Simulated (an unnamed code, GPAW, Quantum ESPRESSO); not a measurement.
# Monolayer T-MnO2: surface electronic structure, part 3 of 8

Wanted: the bands by layer, the work function or ionisation potential, and valence spectra of monolayer T-MnO2.

unnamed code, Quantum ESPRESSO 7.5 and GPAW 26.7.0; DFT, LDA+U, plane-wave PAW, default files, scalar-relativistic (the session's first sound run).

So far, gap on the k-mesh (eV): step 3 (relaxation) 2.30.

### Step 4. Layer-resolved bands, DOS and potential (continued)

A(k,E), middle over k along the path and E. Zero: valence-band maximum.

Values in eV⁻¹, 12 rows by 16 columns, each cell a mean:
```
1.54 1.46 1.53 1.36 0.97 0.93 1.12 1.02 0.96 1.27 1.47 1.41 1.34 1.30 1.40 1.54
1.71 1.79 1.65 1.67 2.01 1.96 1.63 1.80 1.98 1.58 1.48 1.77 1.98 2.03 1.91 1.72
0.47 0.44 0.46 0.51 0.35 0.30 0.43 0.36 0.32 0.59 0.62 0.44 0.33 0.32 0.36 0.46
0.11 0.11 0.11 0.12 0.12 0.11 0.11 0.11 0.12 0.13 0.12 0.10 0.09 0.09 0.10 0.11
0.13 0.20 0.33 0.44 0.53 0.45 0.39 0.42 0.49 0.45 0.24 0.12 0.10 0.11 0.13 0.13
0.87 0.66 0.74 0.89 0.82 1.05 1.08 1.10 0.94 0.89 0.98 0.66 0.56 0.69 0.78 0.89
0.92 0.94 0.69 0.59 0.62 0.35 0.24 0.26 0.50 0.62 0.87 1.27 1.01 0.77 0.76 0.89
0.75 1.18 1.05 0.59 0.27 0.19 0.23 0.21 0.21 0.36 0.48 0.76 1.50 1.77 1.37 0.77
1.61 1.04 0.85 0.93 1.16 1.52 1.59 1.57 1.37 0.93 0.87 1.19 1.13 0.97 1.30 1.63
0.99 1.24 1.42 1.33 1.30 1.13 1.14 1.13 1.19 1.46 1.59 1.21 0.91 0.83 0.84 0.97
0.27 0.33 0.67 1.09 0.96 0.64 0.51 0.56 0.83 1.09 0.86 0.68 0.68 0.73 0.58 0.28
0.92 0.87 0.70 0.67 0.93 1.27 1.40 1.35 1.08 0.70 0.40 0.10 0.10 0.11 0.48 0.90
```
Columns: k along the path (Å⁻¹) from 0 to 3.47; rows upwards: E (eV) from -6.55 to 4.33.

Peaks of A(k,E) at the labelled points: for each region the eleven nearest the zero at most, each over 6 % of that point's highest, and the highest may be left out; weight and spread sum the levels within three half widths or 0.3 eV, so near peaks share levels. Peaks of the spectral function, the first 40 of 71 rows:

```tsv
point	weight on	E (eV)	A (1/eV)	weight near the peak	rms spread of levels (eV)
K	total	-6.09	3.306	2	0
K	total	-4.33	5.484	4	0.138
K	total	-3.19	4.428	3	0.097
K	total	-1.89	5.662	4	0.086
K	total	-0.83	3.483	2	0
K	total	2.67	3.604	3	0.218
K	total	3.11	2.487	3	0.218
K	total	3.73	3.554	3	0.28
K	top	-6.09	0.063	0.037	0
K	top	-4.33	0.17	0.123	0.136
K	top	-3.15	0.149	0.083	0.03
K	top	-1.85	0.367	0.253	0.079
K	top	-0.85	0.193	0.11	0
K	top	2.67	0.106	0.072	0.151
K	top	3.73	0.05	0.036	0.254
K	middle	-6.09	1.802	1.104	0
K	middle	-4.33	1.58	1.058	0.13
K	middle	-3.19	2.673	1.971	0.101
K	middle	-1.83	1.559	0.977	0.074
K	middle	-0.83	1.813	1.074	0
K	middle	2.67	2.184	1.938	0.226
K	middle	3.13	1.828	3.636	0.466
K	middle	3.73	2.955	2.464	0.274
Γ	total	-5.85	3.666	3	0.17
Γ	total	-4.09	4.679	3	0.066
Γ	total	-3.41	3.673	3	0.275
Γ	total	-0.55	7.206	7	0.244
Γ	total	2.73	3.429	2	0
Γ	total	3.57	3.521	2	0
Γ	total	4.23	1.942	1	0
Γ	top	-6.19	0.105	0.073	0.13
Γ	top	-3.99	0.201	0.136	0.129
Γ	top	-0.91	0.431	0.339	0.171
Γ	top	3.57	0.056	0.032	0
Γ	top	4.23	0.048	0.027	0
Γ	middle	-5.85	2.409	1.905	0.164
Γ	middle	-4.09	2.097	1.267	0.063
Γ	middle	-3.41	2.77	1.98	0.226
Γ	middle	-0.89	1.2	1.102	0.194
Γ	middle	-0.55	1.191	1.571	0.309
```

The DOS has structure finer than the step of the table below, so its rows give means over 1 eV, whole bins alone (the curve runs from -20.4 to 10.0 eV). Peaks (eV: height): total -16.6: 4.67, -4.3: 4.06, -2.1: 3.24, 3.2: 4.11; O 2p -3.9: 2.28, -2.1: 2.37, -1.1: 2.61, -0.5: 2.79; Mn 3d -4.3: 1.78, -2.1: 0.730, 3.4: 3.08, 4.9: 1.84; O 2s -16.6: 4.15.

* holds the states left over by the projection beside any projected weight of its own. DOS against E, zero at the valence-band maximum; means over each step; values in states/eV/cell:

```tsv
E (eV)	total	O 2p	Mn 3d	O 2s	Mn 4p*	Mn 4s
-19	0.0282	9.3e-4	4.5e-4	0.0172	2.9e-5	0.00957
-18	0.617	0.0213	0.00900	0.425	0.00355	0.157
-17	2.09	0.0440	0.154	1.78	0.0145	0.0931
-16	1.27	0.00662	0.0976	1.15	0.00641	7.9e-4
-15	0	0	0	0	0	0
-14	0	0	0	0	0	0
-13	0	0	0	0	0	0
-12	0	0	0	0	0	0
-11	0	0	0	0	0	0
-10	0	0	0	0	0	0
-9	0	0	0	0	0	0
-8	2.8e-5	1.1e-5	1.5e-5	0	0	7.9e-7
-7	0.417	0.159	0.242	0.00602	0.00236	0.00706
-6	1.09	0.403	0.656	0.0159	0.00729	0.00474
-5	1.73	0.901	0.765	0.0234	0.0114	0.0298
-4	3.56	1.96	1.45	0.0677	0.0343	0.0440
-3	1.70	1.01	0.620	0.0370	0.0163	0.0173
-2	2.56	1.84	0.610	0.0518	0.0316	0.0334
-1	2.56	2.07	0.409	0.0411	0.0344	0.00908
0	1.38	1.18	0.175	0.00747	0.0149	0.00106
1	0	0	0	0	0	0
2	0.319	0.151	0.145	0.0180	0.00486	3.2e-4
3	3.17	1.00	2.08	0.0544	0.0267	0.00863
4	1.52	0.235	1.27	0.00271	0.00957	0.00443
5	1.85	0.577	1.18	0.0710	0.0230	0.00155
6	0.141	0.0555	0.0840	3.1e-4	8.3e-4	3.9e-5
7	7.8e-4	1.3e-5	0	1.5e-4	3.0e-4	3.1e-4
8	0.242	0.00504	2.4e-4	0.0286	0.142	0.0664
9	0.778	0.0116	0.00180	0.0301	0.639	0.0953
```

Simulated valence spectra by photon energy, shown to 13 eV, since a deeper line would dwarf them at some energies; the 100 % can be that line's tail at the edge; this run's widths, added to any smearing of the DOS itself: Gaussian 0.1 eV, Lorentzian 0.1 eV plus 0.08 an eV of depth. Table of intensity by binding energy, zero at the valence-band maximum; values in % of the maximum within 13 eV:

```tsv
binding energy (eV)	21.2 eV	100 eV	1486.7 eV	8047.8 eV
-1.0	2.18	1.98	2.16	3.11
-0.5	4.35	3.64	3.52	4.32
0.0	45.5	33.7	26.4	20.8
0.5	98.3	70.1	54.4	45.5
1.0	88.9	68.1	58.8	60.7
1.5	58.2	49.4	46.8	56.5
2.0	82.7	72.9	68.9	80.5
2.5	63.2	60.2	56.6	61.2
3.0	44.8	49.9	50.2	51.4
3.5	73.7	84.9	86.7	88.4
4.0	86.1	99.9	99.8	99.4
4.5	66.9	78.6	77.6	75.8
5.0	45.1	56.7	56.9	55.1
5.5	31.6	44.5	45.9	41.5
6.0	24.8	37.9	39.6	32.9
6.5	19.5	30.3	32.0	27.7
7.0	11.1	17.0	18.7	19.5
7.5	4.65	6.96	8.51	11.3
8.0	2.43	3.62	5.25	8.97
8.5	1.60	2.42	4.22	8.65
9.0	1.16	1.84	3.87	9.01
9.5	0.900	1.51	3.82	9.77
10.0	0.723	1.32	3.98	10.9
10.5	0.597	1.22	4.31	12.4
11.0	0.502	1.17	4.83	14.4
11.5	-	1.18	5.57	17.0
12.0	-	1.25	6.60	20.6
12.5	-	1.39	8.05	25.5
```

Maxima picked by a test of local sharpness, so broad peaks and shoulders can be missing; peaks within 0.45 eV of a curve's cut are left out. Valence peaks, by row:

```tsv
photon energy (eV)	binding energy (eV)	height (% of the maximum within 13 eV)	main shell	its share (%)
21.2	3.946	86.3	O 2p	76.84
21.2	2.046	83.81	O 2p	87.42
21.2	1.046	90.07	O 2p	91.67
21.2	0.4457	100	O 2p	93.95
100	16.6	27.7	O 2s	79.22
100	3.996	100	Mn 3d	62.77
100	2.046	73.9	O 2p	53.87
100	1.046	69.29	O 2p	64.75
100	0.4957	70.47	O 2p	71.52
1487	16.6	211.4	O 2s	96.1
1487	3.896	100	Mn 3d	65.25
1487	2.046	69.64	Mn 3d	49.48
1487	1.096	60.52	O 2p	41.66
1487	0.5457	54.77	O 2p	51.09
8048	16.6	685.3	O 2s	96.17
8048	3.896	100	O 2s	38.34
8048	1.996	80.91	O 2s	42
8048	1.146	64.63	O 2s	47.63
```

From the valence-band maximum. The planar mean, electrostatic potential by z:

z (Å), planar mean, electrostatic potential (eV) and a bar from the least value:
```
        0        8.7 ##############################
        1        8.7 ##############################
        2        8.7 ##############################
        3        8.7 ##############################
        4        8.7 ##############################
        5        8.7 ##############################
        6        8.6 ##############################
        7        3.1 ######################
        8      -12.4 
        9      -11.6 #
       10        5.2 #########################
       11        8.6 ##############################
       12        8.7 ##############################
       13        8.7 ##############################
       14        8.7 ##############################
       15        8.7 ##############################
       16        8.7 ##############################
```

The intensity has structure finer than the step of the table below, so its rows give means over 1 eV, whole bins alone (the curve runs from -20.4 to 1.43 eV). Peaks (eV: height): O K -4.0: 73.9, -2.1: 79.9, -0.5: 99.9; O K, E along x -4.0: 89.1, -2.1: 83.6; O K, E along y -4.0: 89.1, -2.1: 83.6; O K, E along z -0.4: 169; Mn L-alpha -4.0: 99.9.

Shapes are the site's partial DOS without matrix elements, which overweights lines from ligand s bands. Table of intensity by emission energy less the core level's binding energy, zero at the valence-band maximum; means over each step; values in % of the unpolarised maximum:

```tsv
emission energy less the core level's binding energy (eV)	O K	O K, E along x	O K, E along y	O K, E along z	Mn L-alpha
-19	0.379	0.191	0.191	0.756	1.31
-18	0.766	0.339	0.339	1.62	2.97
-17	1.04	0.477	0.477	2.17	6.72
-16	0.675	0.354	0.354	1.32	5.97
-15	0.364	0.269	0.269	0.554	2.41
-14	0.309	0.282	0.282	0.363	1.32
-13	0.330	0.333	0.333	0.326	1.06
-12	0.394	0.417	0.417	0.348	1.08
-11	0.508	0.553	0.553	0.417	1.29
-10	0.707	0.784	0.784	0.553	1.78
-9	1.11	1.25	1.25	0.835	2.88
-8	2.32	2.65	2.65	1.68	6.54
-7	8.56	9.75	9.75	6.19	24.0
-6	18.7	20.9	20.9	14.3	48.5
-5	39.3	47.5	47.5	23.1	67.2
-4	69.2	83.0	83.0	41.7	94.6
-3	51.0	58.3	58.3	36.3	61.5
-2	72.1	75.5	75.5	65.2	49.6
-1	85.9	65.9	65.9	126	36.5
0	51.6	30.2	30.2	94.5	18.1
```

Sums over each group's atoms; left-over states aren't shared out by site. Site centres, by row:

```tsv
group	element	shell	occupied states	centre of occupied part (eV)	centre up to the window's top (eV)
layer 1	O	2s	1.81	-15.86	-14.64
layer 1	O	2p	4.797	-2.727	-1.586
layer 2	Mn	4s	0.4072	-12.64	-4.808
layer 2	Mn	3d	5.19	-4.469	-0.5194
layer 3	O	2s	1.81	-15.86	-14.64
layer 3	O	2p	4.797	-2.727	-1.586
```

Shapes are the site's partial DOS without matrix elements, which overweights lines from ligand s bands. Emission peaks, by row:

```tsv
line	energy (eV)	height (%)
O K	-3.946	73.98
O K	-2.046	80.01
O K	-0.4957	100
O K, E along x	-3.996	89.35
O K, E along x	-2.046	83.85
O K, E along x	-0.5957	69.4
O K, E along y	-3.996	89.35
O K, E along y	-2.046	83.85
O K, E along y	-0.5957	69.4
O K, E along z	-3.746	46.66
O K, E along z	-2.096	72.69
O K, E along z	-0.3957	168.6
Mn L-alpha	-16.6	8.049
Mn L-alpha	-3.996	100
Mn L-alpha	-2.246	54.18
```

Recipe: projected DOS times atomic cross section and asymmetry factor (unpolarised light, 54.7° from the beam), occupied states only, Fermi edge at 77 K, a Lorentzian width of 0.1 eV growing by 0.08 eV per eV of binding energy, and a resolution of 0.1 eV. Each atom is damped by exp[−depth/(λ cos θ)], θ = 0° from the normal, λ from the universal curve. Curves are cut 10 eV under the photon energy, above any shell that the free atom's threshold puts out of reach, or at the lower edge of the window: 11.2 eV at 21.2 eV, 20.4 eV at 100 eV, 20.4 eV at 1486.7 eV and 20.4 eV at 8047.8 eV. A star in tables and legends marks shells that hold the states left over by the projection (0.6 % of the filled ones), a stand-in for orbitals that the files don't project on. Matrix elements of the solid and inelastic losses aren't modelled, nor non-dipole terms, which matter above 3 keV.

Share of each shell in the spectrum's area (%), by photon energy:

```tsv
shell	21.2 eV	100 eV	1486.7 eV	8047.8 eV
O 2s	0.0	12.8	60.2	83.1
O 2p	82.0	37.5	10.9	2.9
Mn 4s	0.0	0.1	2.2	8.9
Mn 3d	18.0	49.6	26.5	4.8
```

Cross sections used, in Mb an electron:

```tsv
shell	21.2 eV	100 eV	1486.7 eV	8047.8 eV
O 2s	-	0.26	9.4e-4	7.3e-6
O 2p	2.7	0.29	6.3e-5	9.4e-8
Mn 4s	0.060	0.025	3.0e-4	7.0e-6
Mn 3d	1.2	0.71	2.8e-4	2.9e-7
```

Regions along c: top from 9.9 to 13.4 Å, middle from 7.9 to 9.1 Å.

States with weight above 0.08 nearest the zero at K of the zone, within the window kept, -6.8 to 4.2 eV (levels that the program groups as degenerate share a row):

```tsv
E (eV)	weight, total	weight, top	weight, middle	spin
-4.01	1.00	0.03	0.22	down
-3.35	1.00	0.00	0.79	up
-3.15	2.00	0.08	1.19	up
-2.00	1.00	0.04	0.12	up
-1.96	1.00	0.04	0.12	down
-1.81	2.00	0.18	0.73	down
-0.83	2.00	0.11	1.07	up
2.67	2.00	0.06	1.17	up
3.14	1.00	0.01	0.77	down
3.73	2.00	0.03	1.70	down
```

States with weight above 0.08 nearest the zero at Γ of the zone, within the window kept, -6.8 to 4.2 eV (levels that the program groups as degenerate share a row):

```tsv
E (eV)	weight, total	weight, top	weight, middle	spin
-4.12	2.00	0.02	0.90	down
-3.98	1.00	0.11	0.36	down
-3.39	2.00	0.01	1.62	up
-0.95	1.00	0.12	0.29	down
-0.89	1.00	0.12	0.30	up
-0.58	2.00	0.04	0.25	down
-0.49	2.00	0.04	0.26	up
-0.17	1.00	0.07	0.47	up
2.74	2.00	0.00	1.72	down
3.58	2.00	0.03	0.99	up
```

States with weight above 0.08 nearest the zero at M of the zone, within the window kept, -6.8 to 4.2 eV (levels that the program groups as degenerate share a row):

```tsv
E (eV)	weight, total	weight, top	weight, middle	spin
-2.91	1.00	0.00	0.93	up
-2.33	1.00	0.02	0.72	up
-2.08	1.00	0.02	0.20	up
-2.07	1.00	0.02	0.20	down
-2.05	1.00	0.09	0.36	down
-1.15	1.00	0.05	0.56	up
-1.11	1.00	0.10	0.23	down
-1.10	1.00	0.10	0.23	up
2.73	1.00	0.04	0.64	up
2.97	1.00	0.02	0.69	down
```

The largest force component on a free atom is 0.016 eV/Å, so the atoms are at rest for these settings too.

Measured cost: 11 s on 8 threads of Arm Neoverse N1, shared host (unnamed code, SCF, states at listed k-points, fields at the nuclei and DOS, LDA+U, spin-polarised, MnO2, 3 atoms, k-mesh 18×18×1, cutoff 420 eV).

(Part 3 of 8 ends here.)

[Logs are printed without paths, hosts, clocks, repeated set-up lines and the standing remarks that a program may print on its own settings, such as how far it seeks lower states.]

[Hosts, paths, dates, database ids (printed as entryN), source tags and the programs' standing remarks are cut or masked in the printed files.]

[Maps of the electrostatic potential energy from the unnamed code leave out the sawtooth potential of an applied field or a dipole correction, so their vacuum need not be flat; work functions include it.]
